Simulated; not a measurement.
# PbO2 (model structure) sheet: optical absorption, part 2 of 3

A sheet has no bulk dielectric constant, so the results for PbO2 (model structure) are given per area. The cell was made here by substitution or stacking, whether or not such a phase is known.

DFT, PBE, plane-wave PAW, default files, scalar-relativistic, independent-particle optical response without local fields.

So far: The structure; Relaxation.

### Step 3. Ground state and bands

The self-consistent density comes first; it also tells whether there is a gap, which decides the occupations and the need for a Drude term.

This step: DFT, PBE, plane-wave PAW, default files, scalar-relativistic, ground state.

The cell differs from the one that the last finished run ended in (c 27.956 → 17.120 Å).

File input.yaml:

```yaml
crystal:
  lattice:
    - [3.4132653212, -3.0e-09, 0.0]
    - [1.7066326632, 2.9559744765, 0.0]
    - [0.0, 0.0, 17.12]
  atoms:
    - { symbol: Pb, position: [0.3333333333, 0.3333333333, 0.5] }
    - { symbol: O, position: [0.0, 0.0, 0.4379715132] }
    - { symbol: O, position: [0.6666666667, 0.6666666667, 0.5620284868] }
kpoints:
  mp_grid: { grid: [8, 8, 1] }
  band_path:
    path:
      - [0.0, 0.0, 0.0]
      - [0.0, -0.5, 0.0]
      - [0.33333333, -0.33333333, 0.0]
      - [0.0, 0.0, 0.0]
    npoints: 20
scf:
  occupations: { method: fermi_dirac, width: 0.05 }
  n_extra_bands: 7
hamiltonian:
  xc: pbe
  pseudopotentials: { kind: paw }
output:
  forces: true
  stress: true
  populations: true
  write_bands: true
  write_density: true
  write_potential: true
  elf: true
  volumetric_format: npy
```

Command:

```console
dft run input.yaml --threads 4 --pin off --max-ram 8192MiB --backend cpu --events-out ev --progress --plain --runs-dir out
```

Numbers of over 12 decimals in the logs are rounded to 6 here.

Log:

```text
[...]
Crystal: 3 atoms, lattice volume = 172.733 Å³
Basis set: ecut = 420 eV, 3381 PW (Γ), exchange–correlation on 48×48×240 points (8 copies of the dense FFT grid, shifted against one another)
Bands: 20, of which v1, the nominal top of the filled ones, is band 13 counted from 1 (12 counted from 0)
Symmetry: 12 space group operations
[...]
k-points: 10 of 64
[...]
SCF iter   1: F=—  HF=-13038.434006 eV  |F-HF|=—  |Δ(HF+E_count)|=         —  Δρ=1.61e-3  dr2=3.25e-3  ethr=1.77e-3  ⟨swp⟩=8.0  Hψ=1340  notcnv=0  defer=7
[...]
SCF iter   7: F=-13038.436352 eV  HF=-13038.436352 eV  |F-HF|=2.07e-9  |Δ(HF+E_count)|=   1.01e-7  Δρ=4.29e-7  dr2=1.21e-10  ethr=9.15e-11  ⟨swp⟩=11.7  Hψ=1525  notcnv=0
SCF 1 converged in 7 iterations: F = -13038.436352 eV  dr2 = 1.21e-10
[...]
NSCF: frozen V_eff on 61 k-points
WARN: The input density's exchange-correlation potential varies sharply where the density is thin. Do not read a vacuum level from v_tot or v_xc, or from such a field of the output density. On a cell that repeats whose density bears no net charge and no dipole along the vacuum's axis use v_es (v_loc + v_h of the components); under efield.dipole_correction with no amplitude use v_es + v_field, which holds any external [...]
SCF converged after 7 iterations
an eigenvalue changed by more than its tolerance at an iteration that met the thresholds in force, so the SCF went on 1 time: the last check found none over its tolerance
Free energy (F): -13038.436352 eV
[...]
Internal energy: -13038.436352 eV  (E = F + TS)
E sigma→0 (E₀):  -13038.436352 eV
Entropy (-TS):   -0.000001 eV (-0.000 meV/atom)
Fermi energy:    -3.485624 eV
[...]
--- Forces (eV/Å), atoms counted from 1 ---
  atom   1  Pb     0.00000000     0.00000000     0.00000000
  atom   2  O      0.00000000     0.00000000     0.00029891
  atom   3  O     -0.00000000    -0.00000000    -0.00029891
  max |Σ_I F_I| component: 9.25e-18 eV/Å
--- Stress (GPa, compression-positive) ---
        0.015330       0.000000      -0.000000
       -0.000000       0.015330       0.000000
       -0.000000       0.000000      -0.001245
  P = ⅓ Tr σ = 0.0098 GPa (0.098 kbar)
--- Band table (eV; the first three rows and the last of 10) ---
  k-point 0: bands = [... 9 lower, -5.3600, -4.7358, -4.5493, -4.5493, -2.9234, 0.9649, 3.5150, 3.7997, ... 3 higher]
  k-point 1: bands = [... 9 lower, -5.5773, -4.9531, -4.5301, -4.5164, -2.4223, 1.4504, 3.6760, 4.0778, ... 3 higher]
  k-point 2: bands = [... 9 lower, -6.0701, -5.1828, -4.4486, -4.4249, -1.5586, 2.2426, 3.8581, 4.8471, ... 3 higher]
  k-point 9: bands = [... 9 lower, -7.0790, -6.1609, -4.3742, -4.2287, -0.5075, 4.0705, 4.9059, 5.5801, ... 3 higher]
--- Löwdin populations: 3 sites ---
  site symbol       q [e]
     0     Pb     12.4734
     1      O      6.6884
     2      O      6.6884
  spilling = 0.005765 (of n_electrons = 26.000000)
```

The job ended after 1.6 s (4 threads of Intel Xeon Platinum 8375C at 2.90GHz (Ice Lake), shared host; peak memory 0.5 GiB; 5.6 s of CPU time).

In the SCF lines HF is the Harris–Foulkes energy and dr2 the Hartree energy of the density residual, in eV; the loop may stop once dr2 is under the threshold and the program's other checks hold. Hψ counts applications of the Hamiltonian.

This step gave:

- free energy: -13038.4364 eV
- Fermi energy: -3.486 eV
- gap by band count: 1.286 eV
- electrons: 26
- symmetry operations: 12
- gap on the path: 1.285 eV
- least direct gap on the path: 1.626 eV

There is a gap, 1.28 eV on the path, so no carriers' term is needed.

Electronic bands along the path, in eV, zero at the Fermi level; v1 is the highest filled band, c1 the lowest empty one:

| point | v4 | v3 | v2 | v1 | c1 | c2 | c3 | c4 |
| --- | --- | --- | --- | --- | --- | --- | --- | --- |
| Γ | -1.87 | -1.25 | -1.06 | -1.06 | 0.56 | 4.45 | 7.00 | 7.29 |
| halfway | -2.58 | -1.70 | -0.96 | -0.94 | 1.93 | 5.73 | 7.34 | 8.33 |
| M | -3.24 | -1.81 | -0.88 | -0.75 | 2.53 | 6.00 | 8.52 | 10.17 |
| halfway | -3.46 | -2.24 | -0.94 | -0.72 | 2.80 | 6.79 | 8.47 | 9.74 |
| K | -3.63 | -2.92 | -0.81 | -0.81 | 3.05 | 8.13 | 8.46 | 8.46 |
| halfway | -2.77 | -1.73 | -1.11 | -0.87 | 2.19 | 6.29 | 7.17 | 8.59 |
| Γ | -1.87 | -1.25 | -1.06 | -1.06 | 0.56 | 4.45 | 7.00 | 7.29 |

The electronic bands as a text plot (rows in eV, shown from -7.7 to 6.6 only):

```
    6.3 |                  ++++++++                ++++
    5.7 |        ++++++++++                            ++
    5.1 |     +++                                        ++++
    4.5 |+++++                                               ++++
    3.9 |
    3.3 |                              ++++
    2.7 |               +++++++++++++++    ++++++++
    2.1 |          +++++                           +++++
    1.5 |      ++++                                     ++
    0.9 |  ++++                                           +++++
    0.3 |++                                                    ++
   -0.3 |
   -0.8 |********************************************************
   -1.4 |************                                ************
   -2.0 |********    ***************            *****    ********
   -2.6 |      ********             ***** ******   *******
   -3.2 |          *** *************     *   ***********
   -3.8 |             ****         ****************
   -4.4 |                 *********
   -5.0 |***                                                   **
   -5.6 |   *****                                        ******
   -6.2 |        ***                                  ***
   -6.8 |           ****                          ****
   -7.4 |               **************************
         Γ                   M           K                      Γ
```

Valence density in the ca plane at fractional y = 0.000, with atoms of O within 0.2 Å of it. It is the smooth field of the valence electrons, not physical close to the nuclei.

Ten steps, logarithmic in the rise over the least value, from '0' (0.0 e/Å³) to '9' (6.7 e/Å³), each cell a mean:
```
00000000000000002589852110000000000000000000
00000000000000001356543221000000000000000000
00000000000000000123344332100000000000000000
00000000000000000012345443210000000000000000
00000000000000000012344443210000000000000000
00000000000000000134433322100000000000000000
00000000000000001467642211000000000000000000
00000000000000002589853100000000000000000000
```
Atoms in or near the plane, at fractional coordinates: O at (0.44, 0.00).

Electrostatic potential energy in the ca plane at fractional y = 0.000, with atoms of O within 0.2 Å of it. With pseudopotentials it is smooth inside the atoms' cores, unlike the true potential.

Values in eV, 5 rows by 16 columns, each cell a mean:
```
  4   4   4   4   4   4  -5 -10  -1   2   4   4   4   4   4   4
  4   4   4   4   4   4   2  -5  -7   1   4   4   4   4   4   4
  4   4   4   4   4   4   2  -9 -11   1   4   4   4   4   4   4
  4   4   4   4   4   4   1  -5  -5   2   4   4   4   4   4   4
  4   4   4   4   4   4  -7 -12   0   2   4   4   4   4   4   4
```
Atoms in or near the plane, at fractional coordinates: O at (0.44, 0.00).

### Step 4. Spectrum

With the density converged, the vertical transitions are summed over the zone.

This step: DFT, PBE, plane-wave PAW, default files, scalar-relativistic, independent-particle optical response without local fields.

input.yaml, the sections that differ from step 3:

```yaml
kpoints:
  mp_grid: { grid: [8, 8, 1] }
scf:
  occupations: { method: fixed }
output:
  optics:
    e_range: [0, 15]
    de: 0.05
    sigma: 0.1
    nscf_kmesh: { grid: [21, 21, 1] }
    bands: { spectra_wanted_up_to: 15 }
# crystal, hamiltonian: as in step 3
```

Log:

```text
[...]
Crystal: 3 atoms, lattice volume = 172.733 Å³
Basis set: ecut = 420 eV, 3381 PW (Γ)
Bands: 17, of which v1, the nominal top of the filled ones, is band 13 counted from 1 (12 counted from 0)
Symmetry: 12 space group operations
[...]
k-points: 10 of 64
[...]
SCF iter   1: F=—  HF=-13038.435494 eV  |F-HF|=—  |Δ(HF+E_count)|=         —  Δρ=1.64e-3  dr2=3.80e-3  ethr=1.77e-3  ⟨swp⟩=5.0  Hψ=912  notcnv=0  defer=18
[...]
SCF iter   9: F=-13038.436405 eV  HF=-13038.436405 eV  |F-HF|=3.64e-12  |Δ(HF+E_count)|=  4.73e-11  Δρ=2.12e-8  dr2=6.30e-13  ethr=1.00e-12  ⟨swp⟩=10.8  Hψ=989  notcnv=0
SCF 1 converged in 9 iterations: F = -13038.436405 eV  dr2 = 6.30e-13
[...]
output.optics: what the bands over the 41 summed would add to eps1, eps2 and the energy-loss function is held between a lower and an upper bound (9 Lanczos steps). eps1, eps2 and their loss function (loss_summed_bands) are given on every row as the summed bands alone make them. Along an axis, on a row where the two bounds hold the loss function to about 1 % of the greater of itself and 0.5 % of |1/eps|, its cell (loss_completed) is given, with the completed eps1 and eps2 that it is formed of (a cell that is left empty reads nan in the table and null in the record). The two bounds hold it so along every axis on all 301 rows up to 15.000 eV. [rest of the remark cut]
SCF converged after 9 iterations
Free energy (F): -13038.436405 eV
[...]
Internal energy: -13038.436405 eV  (E = F + TS)
E sigma→0 (E₀):  -13038.436405 eV
Fermi energy:    -4.209789 eV
[...]
--- Band table (eV; the first three rows and the last of 10) ---
  k-point 0: bands = [... 9 lower, -5.3599, -4.7357, -4.5492, -4.5492, -2.9233, 0.9651, 3.5131, 3.8036]
  k-point 1: bands = [... 9 lower, -5.5772, -4.9530, -4.5300, -4.5164, -2.4222, 1.4506, 3.6758, 4.0816]
  k-point 2: bands = [... 9 lower, -6.0701, -5.1827, -4.4486, -4.4248, -1.5586, 2.2428, 3.8593, 4.8422]
  k-point 9: bands = [... 9 lower, -7.0790, -6.1609, -4.3741, -4.2287, -0.5074, 4.0706, 4.9060, 5.5802]
```

The job ended after 12 s (4 threads; peak memory 0.97 GiB).

Numbers from this step:

- static polarisability along x: 2.185 Å
- onset (0.5 % absorbance, or the direct gap if higher): 2.132 eV
- strongest absorbance peak: 6.832 eV
- peak absorbance: 20.78 %
- least direct gap on the mesh: 1.626 eV
- bands summed: 41
- spectra valid up to: 20.31 eV
- program's estimate of the k-sum error in Im epsilon: 0.06 %
- electrons in the f-sum: 12.25

The absorbance of the free sheet, E ∥ x or y has structure finer than the step of the table below, so its rows give means over 0.5 eV, whole bins alone (the curve runs from 0 to 15 eV). Peaks (eV: height): 5.75: 13.3, 6.85: 20.7, 11.35: 9.14.

The absorbance of the free sheet, E ∥ x or y by photon energy; means over each step:

photon energy (eV), absorbance of the free sheet, E ∥ x or y (%) and a bar:
```
      1.0        0.0 
      1.5        0.0 
      2.0        0.4 #
      2.5        2.8 ######
      3.0        4.1 #########
      3.5        3.9 ########
      4.0        3.6 ########
      4.5        4.2 #########
      5.0        4.4 #########
      5.5        8.4 ##################
      6.0       10.4 ######################
      6.5       11.0 #######################
      7.0       14.1 ##############################
      7.5        5.0 ###########
      8.0        3.2 #######
      8.5        3.2 #######
      9.0        3.0 ######
      9.5        2.5 #####
     10.0        4.2 #########
     10.5        5.0 ###########
     11.0        6.5 ##############
     11.5        7.7 ################
     12.0        5.1 ###########
     12.5        4.2 #########
     13.0        4.8 ##########
     13.5        5.6 ############
     14.0        5.5 ############
     14.5        5.3 ###########
```

The Im polarisability per area, E ∥ x or y has structure finer than the step of the table below, so its rows give means over 0.5 eV, whole bins alone (the curve runs from 0 to 15 eV). Peaks (eV: height): 2.60: 2.57, 5.75: 4.21, 6.85: 6.08, 11.30: 1.40.

Table of Im polarisability per area, E ∥ x or y by photon energy; means over each step:

photon energy (eV), Im polarisability per area, E ∥ x or y (Å) and a bar:
```
      1.0       0.00 
      1.5       0.03 
      2.0       0.30 ##
      2.5       1.81 ##############
      3.0       2.26 ##################
      3.5       1.83 ##############
      4.0       1.47 ###########
      4.5       1.52 ############
      5.0       1.45 ###########
      5.5       2.64 #####################
      6.0       3.06 ########################
      6.5       3.01 #######################
      7.0       3.86 ##############################
      7.5       1.12 #########
      8.0       0.65 #####
      8.5       0.62 #####
      9.0       0.55 ####
      9.5       0.43 ###
     10.0       0.70 #####
     10.5       0.79 ######
     11.0       1.00 ########
     11.5       1.15 #########
     12.0       0.70 #####
     12.5       0.56 ####
     13.0       0.60 #####
     13.5       0.69 #####
     14.0       0.66 #####
     14.5       0.61 #####
```

Re polarisability per area, E ∥ x or y against photon energy:

photon energy (eV), Re polarisability per area, E ∥ x or y (Å) and a bar from the least value:
```
      0.0       2.18 ######################
      0.5       2.22 #######################
      1.0       2.33 #######################
      1.5       2.61 ########################
      2.0       3.06 ##########################
      2.5       3.95 ##############################
      3.0       2.02 ######################
      3.5       1.31 ###################
      4.0       1.54 ####################
      4.5       1.40 ###################
      5.0       1.84 #####################
      5.5       2.85 #########################
      6.0       0.32 ##############
      6.5       1.25 ##################
      7.0      -3.01 
      7.5      -1.64 ######
      8.0      -0.79 ##########
      8.5      -0.66 ##########
      9.0      -0.24 ############
      9.5      -0.01 #############
     10.0       0.16 ##############
     10.5       0.10 #############
     11.0       0.21 ##############
     11.5      -0.43 ###########
     12.0      -0.27 ############
     12.5      -0.29 ############
     13.0      -0.05 #############
     13.5      -0.27 ############
     14.0      -0.35 ###########
     14.5      -0.36 ###########
     15.0      -0.39 ###########
```

(Part 2 of 3 ends here.)

[Logs are printed without paths, hosts, clocks, repeated set-up lines and the standing remarks that a program may print on its own settings, such as how far it seeks lower states.]

[Hosts, paths, dates, database ids (printed as entryN), source tags and the programs' standing remarks are cut or masked in the printed files.]
